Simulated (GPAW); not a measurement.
# GdPd3: parallel, opposed and spinless runs

Does GdPd3 prefer parallel or opposed moments, or none?

Main program and level: GPAW 26.7.0; PBE with U = 6 eV on Gd f; plane waves with GPAW's PAW setups, scalar-relativistic.

Most raw output is cut from this account.

The database entry behind the starting cell differs from later determinations by our own check (about 0.3 % short), so it need not match the best structure at ambient conditions.

### 1. Set-up

The structure is cubic, space group Pm-3m (No. 221). The conventional cell has a = 4.080 Å, b = 4.080 Å, c = 4.080 Å, α = 90.00°, β = 90.00°, γ = 90.00°. Nearest to Gd lie 12 Pd at 2.88 Å. Pd has 4 Gd at 2.88 Å and 8 Pd at 2.88 Å nearest. Farther neighbours are not listed.

### 2. Order 1, typed as ferro +

Parallel moments need no larger cell; this start tests for a ferromagnetic state only. A Hubbard U of customary size acts on the open shell; it was not fitted to this crystal.

The input, order1.py:

```python
import json
import numpy as np
from ase import Atoms
from ase.parallel import paropen, parprint
from gpaw import GPAW

atoms = Atoms(['Gd', 'Pd', 'Pd', 'Pd'],
    cell=[[4.08, 0.0, 0.0],
         [0.0, 4.08, 0.0],
         [0.0, 0.0, 4.08]],
    scaled_positions=[[0.0, 0.0, 0.0],
         [0.0, 0.5, 0.5],
         [0.5, 0.0, 0.5],
         [0.5, 0.5, 0.0]],
    pbc=True,
    magmoms=[7.0, 0.0, 0.0, 0.0])
atoms.calc = GPAW(mode={'name': 'pw', 'ecut': 700},
    xc='PBE',
    kpts={'size': (8, 8, 8), 'gamma': True},
    occupations={'name': 'fermi-dirac', 'width': 0.05},
    convergence={'density': 1e-05, 'energy': 1e-05},
    maxiter=200,
    setups={'Gd': ':f,6.0'},
    symmetry={'tolerance': 1e-4},
    txt='order1.txt')
e = atoms.get_potential_energy(force_consistent=True)
res = {'free_energy': e, 'energy_sigma0': atoms.get_potential_energy(), 'fermi_energy': atoms.calc.get_fermi_level()}
res['moments'] = atoms.get_magnetic_moments().tolist()
res['total'] = atoms.get_magnetic_moment()
parprint('site moments (muB):', np.round(res['moments'], 3))
parprint(f"total moment: {res['total']:.3f} muB")
parprint(f'free energy: {e:.6f} eV')
atoms.calc.write('order1.gpw')
with paropen('results.json', 'w') as f:
    json.dump(res, f)
```

On the command line:

```bash
> OMP_NUM_THREADS=1 mpirun -n 4 gpaw python order1.py > order1.log
```

Wall time 62 s (4 MPI ranks of Intel Xeon Platinum 8259CL at 2.50GHz (Skylake/Cascade Lake), shared host); peak memory 1.1 GiB.

Spin moment in the augmentation sphere by atom:

```tsv
atom	spin moment in the augmentation sphere (μB)
Gd1	6.94
Pd2	-0.03
Pd3	-0.03
Pd4	-0.03
```

Numbers from this step:

| Item | Value |
| --- | --- |
| magnetization | 7.025 μB |
| final state | ferromagnetic |

After 14 cycles the largest moment stands at 6.94 μB.

### 3. Start 2: antiferro q=(0,1/2,1/2) +-

An opposed order shows whether the pairs that it reverses prefer unlike signs.

This order needs a doubled cell of 8 atoms. Its mesh is chosen so that both cells sample the same points.

The input, order2.py:

```python
import json
import numpy as np
from ase import Atoms
from ase.parallel import paropen, parprint
from gpaw import GPAW

atoms = Atoms(['Gd', 'Gd', 'Pd', 'Pd', 'Pd', 'Pd', 'Pd', 'Pd'],
    cell=[[4.08, 0.0, 0.0],
         [0.0, 8.16, 0.0],
         [0.0, 4.08, 4.08]],
    scaled_positions=[[0.0, 0.0, 0.0],
         [0.0, 0.5, 0.0],
         [0.0, 0.0, 0.5],
         [0.0, 0.5, 0.5],
         [0.5, 0.75, 0.5],
         [0.5, 0.25, 0.5],
         [0.5, 0.25, 0.0],
         [0.5, 0.75, 0.0]],
    pbc=True,
    magmoms=[7.0, -7.0, 0.0, 0.0, 0.0, 0.0, 0.0, 0.0])
atoms.calc = GPAW(mode={'name': 'pw', 'ecut': 700},
    xc='PBE',
    kpts={'size': (8, 4, 8), 'gamma': True},
    occupations={'name': 'fermi-dirac', 'width': 0.05},
    convergence={'density': 1e-05, 'energy': 1e-05},
    maxiter=200,
    setups={'Gd': ':f,6.0'},
    symmetry={'tolerance': 1e-4},
    txt='order2.txt')
e = atoms.get_potential_energy(force_consistent=True)
res = {'free_energy': e, 'energy_sigma0': atoms.get_potential_energy(), 'fermi_energy': atoms.calc.get_fermi_level()}
res['moments'] = atoms.get_magnetic_moments().tolist()
res['total'] = atoms.get_magnetic_moment()
parprint('site moments (muB):', np.round(res['moments'], 3))
parprint(f"total moment: {res['total']:.3f} muB")
parprint(f'free energy: {e:.6f} eV')
atoms.calc.write('order2.gpw')
with paropen('results.json', 'w') as f:
    json.dump(res, f)
```

On the command line:

```bash
> OMP_NUM_THREADS=1 mpirun -n 4 gpaw python order2.py > order2.log
```

Wall time 12 min (4 MPI ranks); peak memory 2.7 GiB; 49 min of CPU time.

Spin moment in the augmentation sphere by atom:

```tsv
atom	spin moment in the augmentation sphere (μB)
Gd1	6.95
Gd2	-6.95
Pd3	0.00
Pd4	0.00
Pd5	0.00
Pd6	0.00
Pd7	0.00
Pd8	0.00
```

This step gave:

```
magnetization : 0 μB
final state   : antiferromagnetic
```

It lies 3.83 meV a seeded atom under the first start, and its largest moment is 6.95 μB against 6.94 μB.

### 4. Run 3 (antiferro q=(0,0,1/2) +-)

Another pattern of signs weighs the neighbour shells otherwise.

This order needs a doubled cell of 8 atoms. Its mesh is chosen so that both cells sample the same points.

order3.py is the script of step 3 with these lines changed:

```diff
@@ -8,12 +8,12 @@
     cell=[[4.08, 0.0, 0.0],
-         [0.0, 8.16, 0.0],
-         [0.0, 4.08, 4.08]],
+         [0.0, 4.08, 0.0],
+         [0.0, 0.0, 8.16]],
     scaled_positions=[[0.0, 0.0, 0.0],
-         [0.0, 0.5, 0.0],
          [0.0, 0.0, 0.5],
-         [0.0, 0.5, 0.5],
-         [0.5, 0.75, 0.5],
-         [0.5, 0.25, 0.5],
-         [0.5, 0.25, 0.0],
-         [0.5, 0.75, 0.0]],
+         [0.0, 0.5, 0.25],
+         [0.0, 0.5, 0.75],
+         [0.5, 0.0, 0.25],
+         [0.5, 0.0, 0.75],
+         [0.5, 0.5, 0.0],
+         [0.5, 0.5, 0.5]],
     pbc=True,
@@ -22,3 +22,3 @@
     xc='PBE',
-    kpts={'size': (8, 4, 8), 'gamma': True},
+    kpts={'size': (8, 8, 4), 'gamma': True},
     occupations={'name': 'fermi-dirac', 'width': 0.05},
@@ -28,3 +28,3 @@
     symmetry={'tolerance': 1e-4},
-    txt='order2.txt')
+    txt='order3.txt')
 e = atoms.get_potential_energy(force_consistent=True)
@@ -36,3 +36,3 @@
 parprint(f'free energy: {e:.6f} eV')
-atoms.calc.write('order2.gpw')
+atoms.calc.write('order3.gpw')
 with paropen('results.json', 'w') as f:
```

On the command line:

```bash
> OMP_NUM_THREADS=1 mpirun -n 4 gpaw python order3.py > order3.log
```

Elapsed: 5.5 min, on 4 MPI ranks; peak memory 1.9 GiB.

Spin moment in the augmentation sphere by atom:

```tsv
atom	spin moment in the augmentation sphere (μB)
Gd1	6.95
Gd2	-6.95
Pd3	0.00
Pd4	0.00
Pd5	0.00
Pd6	0.00
Pd7	-0.01
Pd8	0.01
```

Numbers from this step:

* magnetization: 0 μB
* final state: antiferromagnetic

It lies 2.91 meV a seeded atom under the first start, and its largest moment is 6.95 μB against 6.94 μB.

### 5. Run 4 (antiferro q=(1/2,1/2,1/2) +-)

Reversing part of the moments tests the sign of the couplings between them.

The cell is doubled to 8 atoms to hold this order. Its mesh is chosen so that both cells sample the same points.

The input, order4.py:

```python
import json
import numpy as np
from ase import Atoms
from ase.parallel import paropen, parprint
from gpaw import GPAW

atoms = Atoms(['Gd', 'Gd', 'Pd', 'Pd', 'Pd', 'Pd', 'Pd', 'Pd'],
    cell=[[8.16, 0.0, 0.0],
         [4.08, 4.08, 0.0],
         [4.08, 0.0, 4.08]],
    scaled_positions=[[0.0, 0.0, 0.0],
         [0.5, 0.0, 0.0],
         [0.5, 0.5, 0.5],
         [0.0, 0.5, 0.5],
         [0.0, 0.0, 0.5],
         [0.5, 0.0, 0.5],
         [0.0, 0.5, 0.0],
         [0.5, 0.5, 0.0]],
    pbc=True,
    magmoms=[7.0, -7.0, 0.0, 0.0, 0.0, 0.0, 0.0, 0.0])
atoms.calc = GPAW(mode={'name': 'pw', 'ecut': 700},
    xc='PBE',
    kpts={'size': (4, 8, 8), 'gamma': True},
    occupations={'name': 'fermi-dirac', 'width': 0.05},
    convergence={'density': 1e-05, 'energy': 1e-05},
    maxiter=200,
    setups={'Gd': ':f,6.0'},
    symmetry={'tolerance': 1e-4},
    txt='order4.txt')
e = atoms.get_potential_energy(force_consistent=True)
res = {'free_energy': e, 'energy_sigma0': atoms.get_potential_energy(), 'fermi_energy': atoms.calc.get_fermi_level()}
res['moments'] = atoms.get_magnetic_moments().tolist()
res['total'] = atoms.get_magnetic_moment()
parprint('site moments (muB):', np.round(res['moments'], 3))
parprint(f"total moment: {res['total']:.3f} muB")
parprint(f'free energy: {e:.6f} eV')
atoms.calc.write('order4.gpw')
with paropen('results.json', 'w') as f:
    json.dump(res, f)
```

On the command line:

```bash
> OMP_NUM_THREADS=1 mpirun -n 4 gpaw python order4.py > order4.log
```

It took 13 min on 4 MPI ranks; peak memory 3.2 GiB.

Numbers from this step:

* magnetization: 0 μB
* final state: antiferromagnetic
* largest moment: 6.947 μB

It lies 2.52 meV a seeded atom under the first start, and its largest moment is 6.95 μB against 6.94 μB.

### 6. Order 5, typed as no spin polarisation

This run holds no moments, which gives a state to set the others against.

The input, nospin.py:

```python
import json
import numpy as np
from ase import Atoms
from ase.parallel import paropen, parprint
from gpaw import GPAW

atoms = Atoms(['Gd', 'Pd', 'Pd', 'Pd'],
    cell=[[4.08, 0.0, 0.0],
         [0.0, 4.08, 0.0],
         [0.0, 0.0, 4.08]],
    scaled_positions=[[0.0, 0.0, 0.0],
         [0.0, 0.5, 0.5],
         [0.5, 0.0, 0.5],
         [0.5, 0.5, 0.0]],
    pbc=True)
atoms.calc = GPAW(mode={'name': 'pw', 'ecut': 700},
    xc='PBE',
    kpts={'size': (8, 8, 8), 'gamma': True},
    occupations={'name': 'fermi-dirac', 'width': 0.05},
    convergence={'density': 1e-05, 'energy': 1e-05},
    maxiter=200,
    setups={'Gd': ':f,6.0'},
    symmetry={'tolerance': 1e-4},
    txt='nospin.txt')
e = atoms.get_potential_energy(force_consistent=True)
res = {'free_energy': e, 'energy_sigma0': atoms.get_potential_energy(), 'fermi_energy': atoms.calc.get_fermi_level()}
parprint(f'free energy: {e:.6f} eV')
atoms.calc.write('nospin.gpw')
with paropen('results.json', 'w') as f:
    json.dump(res, f)
```

On the command line:

```bash
> OMP_NUM_THREADS=1 mpirun -n 4 gpaw python nospin.py > nospin.log
```

Wall time 42 s (4 MPI ranks); peak memory 0.97 GiB.

Numbers from this step:

```yaml
final_state: non-magnetic (no spin polarisation)
```

It lies 12852 meV a seeded atom over the first start.

### 7. Ranking

These are free energies at a smearing of 0.05 eV, so its entropy term is in the differences. They are divided by the number of seeded atoms, so that cells of unlike size compare. Wavevectors q in the names are fractions of the reciprocal vectors of the first run's cell.

Orders:

```tsv
start	final state	typed order kept	energy over the lowest (meV a seeded atom)	largest site moment (μB)	net moment (μB a primitive cell)	mesh matched	CPU time (s)
ferro +	ferromagnetic	yes	3.828	6.944	7.025	yes	247.6
antiferro q=(0,1/2,1/2) +-	antiferromagnetic	yes	0	6.95	0	yes	2966
antiferro q=(0,0,1/2) +-	antiferromagnetic	yes	0.9163	6.949	0	yes	1324
antiferro q=(1/2,1/2,1/2) +-	antiferromagnetic	yes	1.308	6.947	0	yes	3108
no spin polarisation	non-magnetic	-	12856	0	0	yes	166.4
```

### 8. What came out

```yaml
lowest_state_found: antiferromagnetic (typed antiferro q=(0,1/2,1/2) +-)
largest_site_moment: 6.95 μB
next_state: antiferromagnetic, 0.916 meV a seeded atom higher
run_without_spin_seeds_over_the_lowest: 12856 meV a seeded atom
```

In words: The lowest state found is antiferromagnetic, reached from the start antiferro q=(0,1/2,1/2) +-, with moments up to 6.95 μB. The two lowest states lie so close that the mesh, the functional or spin–orbit coupling could swap them. Under a U a spinless open shell is left with part-filled orbitals, which the U penalises, so its energy is no clean measure of what the moments gain. Only 5 starts are shown; other collinear patterns, canted and longer-period orders are not. The f shell is half filled, so the spin-only picture is fair.

[Logs and program files are shortened in this print: banners, set-up blocks, solver, clock and traceback lines can be left out without a mark of their own.]

[Logs are printed without paths, hosts, clocks, repeated set-up lines and the standing remarks that a program may print on its own settings, such as how far it seeks lower states.]

[Hosts, paths, dates, database ids (printed as entryN), source tags and the programs' standing remarks are cut or masked in the printed files.]

[Where a cell is said to come from a database of computed structures, the database is the Materials Project.]
